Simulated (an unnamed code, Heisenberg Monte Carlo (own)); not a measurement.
# From J_ij to an ordering temperature, by hand: hypothetical KMnS2

The couplings of hypothetical KMnS2 come from one DFT run. What ordering temperature do they give in mean field, and can the program's values be reproduced by hand?

Method: LDA with U = 4 eV on Mn d; plane-wave spin-polarised DFT, collinear, default PAW files, exchange couplings from one run's states, in the unnamed code.

## (1) Starting point

It takes space group I-4m2 (No. 119, tetragonal). The conventional cell has a = 3.660 Å, b = 3.660 Å, c = 13.202 Å, α = 90.00°, β = 90.00°, γ = 90.00°. K has 8 S at 3.19 Å nearest. Mn has 4 S at 2.33 Å nearest. S has 2 Mn at 2.33 Å and 4 K at 3.19 Å nearest. Relaxed from a cell built as: invented: RbMnSe2 (I-4m2) with S for Se, K for Rb. Farther neighbours and most contacts between anions are not listed.

## (2) The couplings

input.yaml

```yaml
crystal:
  lattice:
    - [-1.83016643, 1.83016643, 6.60114713]
    - [1.83016643, -1.83016643, 6.60114713]
    - [1.83016643, 1.83016643, -6.60114713]
  atoms:
    - { symbol: K, position: [0.0, 0.0, 0.0] }
    - { symbol: Mn, position: [0.25, 0.75, 0.5], spin: 3.9 }
    - { symbol: S, position: [0.64126724, 0.64126724, 0.0] }
    - { symbol: S, position: [0.35873276, 0.35873276, 0.0] }
magnetization:
  spin_polarized: true
kpoints:
  mp_grid: { grid: [10, 10, 10] }
  band_path:
    path:
      - [0.0, 0.0, 0.0]
      - [0.0, 0.0, 0.5]
      - [0.25, 0.25, 0.25]
      - [0.0, 0.5, 0.0]
      - [0.0, 0.0, 0.0]
      - [0.5, 0.5, -0.5]
      - [0.2692168568, 0.7307831432, -0.2692168568]
    npoints: 11
hamiltonian:
  xc: lda
  hubbard:
    sites: [{ species: Mn, l: d, u_eff: 4.0, starting_ns: occupation_matrices }]
scf:
  occupations: { method: fermi_dirac, width: 0.1 }
  lower_state_search: "off"
output:
  write_bands: true
  eigenstates:
    nscf_kmesh: { grid: [12, 12, 12] }
    top_band: c36
    exchange_couplings: { magnetic: [{ species: Mn }] }
checkpoint:
  read: ground.run
```

The run is started by

```bash
$ dft run input.yaml --threads 2 --pin off --max-ram 5120MiB --backend cpu --events-out ev --progress --plain --runs-dir out
```

Numbers of over 12 decimals in the logs are rounded to 6 here.

Output:

```text
[...]
k-point 0 ↑: bands = [... 14 lower, 1.6441, 2.7168, 4.9734, 4.9734, 6.3290, 6.6357, 6.6357, 9.3849, ... 3 higher]
  k-point 1 ↑: bands = [... 14 lower, 1.5737, 2.7229, 4.7521, 4.7837, 6.1127, 6.1718, 6.3947, 10.0766, ... 3 higher]
  k-point 2 ↑: bands = [... 14 lower, 1.3931, 2.6650, 4.2125, 4.4214, 5.4341, 5.5566, 6.1605, 11.0713, ... 3 higher]
  k-point 101 ↓: bands = [... 14 lower, 5.2097, 5.2097, 8.1677, 8.4621, 9.0296, 9.9468, 9.9468, 11.0355, ... 3 higher]
Occupation matrices written to <dir>
[key lines of the parts left out:]
SCF converged after 13 iterations
Magnetization: 4.0047 μB (20.0023 up, 15.9977 down)
Free energy (F): -7077.650746 eV
Fermi energy:    5.791811 eV
```

It took 19 min on 2 threads of Arm Neoverse V2, shared host; peak memory 2.5 GiB.

This run about the ferromagnetic state, at constrained moments, gave the couplings below. The convention is E = −Σ J_ij e_i·e_j over ordered pairs of unit vectors, so every pair counts twice and J > 0 favours parallel moments. The Mn atoms that carry the moments see the same couplings, so one of them stands for all; s is +1 for neighbours whose moment is parallel in this state and −1 for opposed ones.

```
distance (Å)  neighbours z   s  J (meV)
        3.66             4  +1     14.3
        5.18             4  +1    0.373
        7.09             8  +1     1.76
        7.32             4  +1      1.6
```

Shells beyond 7.32 Å are left out: from this cut on the running sum stays, over the next shells, within 2.5 % of the sum out to 11.4 Å, so closeness to the program's value is partly built in; the exercise shows the formula.

## (3) Mean-field temperature

Replace the neighbours of one spin by their thermal mean, ⟨e_j⟩ = s_j m ẑ. Since each pair enters the energy twice, the spin feels E = −h e_z with h = 2 J₀ m and J₀ = Σ z s J. A classical unit vector in this field has m = L(h/k_BT), and the Langevin function starts as L(x) ≈ x/3. A solution with m ≠ 0 first appears where 2 J₀/(3 k_BT) = 1.

| distance (Å) | z × s × J | term (meV) | running J₀ (meV) | 2 J₀/3k_B (K) |
| --- | --- | --- | --- | --- |
| 3.66 | 4 × (+1) × (14.3) | 57.2 | 57.2 | 443 |
| 5.18 | 4 × (+1) × (0.373) | 1.49 | 58.7 | 454 |
| 7.09 | 8 × (+1) × (1.76) | 14.1 | 72.8 | 563 |
| 7.32 | 4 × (+1) × (1.6) | 6.4 | 79.2 | 613 |

With k_B = 0.08617 meV/K: T = 2 × 79.17 / (3 × 0.08617) = 613 K. The program, summing all shells, gives 607 K.

## (4) Spin waves

A small precession e_i ∝ exp(iq·R_i) about the ferromagnet obeys ħω(q) = (2g/μ)[J(0) − J(q)], without damping, with g = 2, μ = 4.004 the moment in Bohr magnetons that a rotation carries, and J(q) = Σ J cos(q·R). At the point P, q = (0.250, 0.250, 0.250) in fractions of the reciprocal vectors:

| distance (Å) | z | Σ cos(q·R) | (z − Σ cos) × J (meV) |
| --- | --- | --- | --- |
| 3.66 | 4 | -4.00 | 114 |
| 5.18 | 4 | 4.00 | 0 |
| 7.09 | 8 | 0.00 | 14.1 |
| 7.32 | 4 | 4.00 | 0 |

The sum is 128 meV, so ħω = 4 × 128.5 / 4.004 = 128 meV. The program's branch has 127 meV there.

## (5) Long waves

For small q, 1 − cos(q·R) ≈ (q·R)²/2, and the mean over directions gives q²R²/6. So ħω = D q² with D = (4/μ) Σ z J R²/6 = 309 meV Å² from the listed shells; the program's fit gives 296 meV Å². The two agree.

## (6) Energies of other orders

The energy of a collinear order is −Σ z s J a spin, with the signs s of that order. Summed by program over every pair out to 11.4 Å, against the free energies of self-consistent runs at a smearing of 0.1 eV (meV a magnetic atom, above «ferro +»; q in fractions of the reciprocal vectors of the smallest cell):

| typed order | from the couplings | self-consistent | largest moment (μB) |
| --- | --- | --- | --- |
| antiferro q=(0,1/2,0) +− | 74.3 | 95.7 | 3.92 |
| antiferro q=(0,0,1/2) +− | 127 | 198 | 3.92 |

## (7) What came out

```yaml
j0_from_the_table: 79.2 meV
mean_field_temperature_by_hand: 613 K
mean_field_temperature_of_the_program: 607 K
magnon_at_p_by_hand_and_by_the_program: 128 and 127 meV
spin_wave_stiffness_by_hand_and_by_the_program: 309 and 296 meV Å²
```

**Reading.** The table gives J₀ = 79.2 meV and a mean-field temperature of 613 K, 0.91 % from the program's value. Summed by distance, the neighbours at 3.66 Å support the order most, with 57.2 meV. The couplings miss the energies of the other orders by up to 36 %; leaving out the last 1 Å of pairs moves the sums by up to 0.483 meV. Fluctuations lower the estimate: 420 K by Tyablikov, 421 K by Monte Carlo (own code), smoothed heat-capacity peak and 471 K by its susceptibility peak, against 607 K in mean field.

To bear in mind: In sibling runs with other settings (the functional; 0 of 1 at rigid moments) this order has 643 K in mean field. This exercise is set only for crystals whose listed pairs give the program's mean-field value within 4 %, so that agreement is no test of the method. Temperatures are for classical spins of fixed length. The program's own search for lower states was off in the run that this rests on. This state has no gap, for one spin at least. Whether the real crystal is a metal was not checked: correlation or a distortion that this level or cell lacks can open a gap in such compounds, and a U can create order in a metal. The compound is invented; its stability against other structures was not tested.

[Logs and program files are shortened in this print: banners, set-up blocks, solver, clock and traceback lines can be left out without a mark of their own.]

[Logs are printed without paths, hosts, clocks, repeated set-up lines and the standing remarks that a program may print on its own settings, such as how far it seeks lower states.]

[Hosts, paths, dates, database ids (printed as entryN), source tags and the programs' standing remarks are cut or masked in the printed files.]

[Where a cell is said to come from a database of computed structures, the database is the Materials Project.]
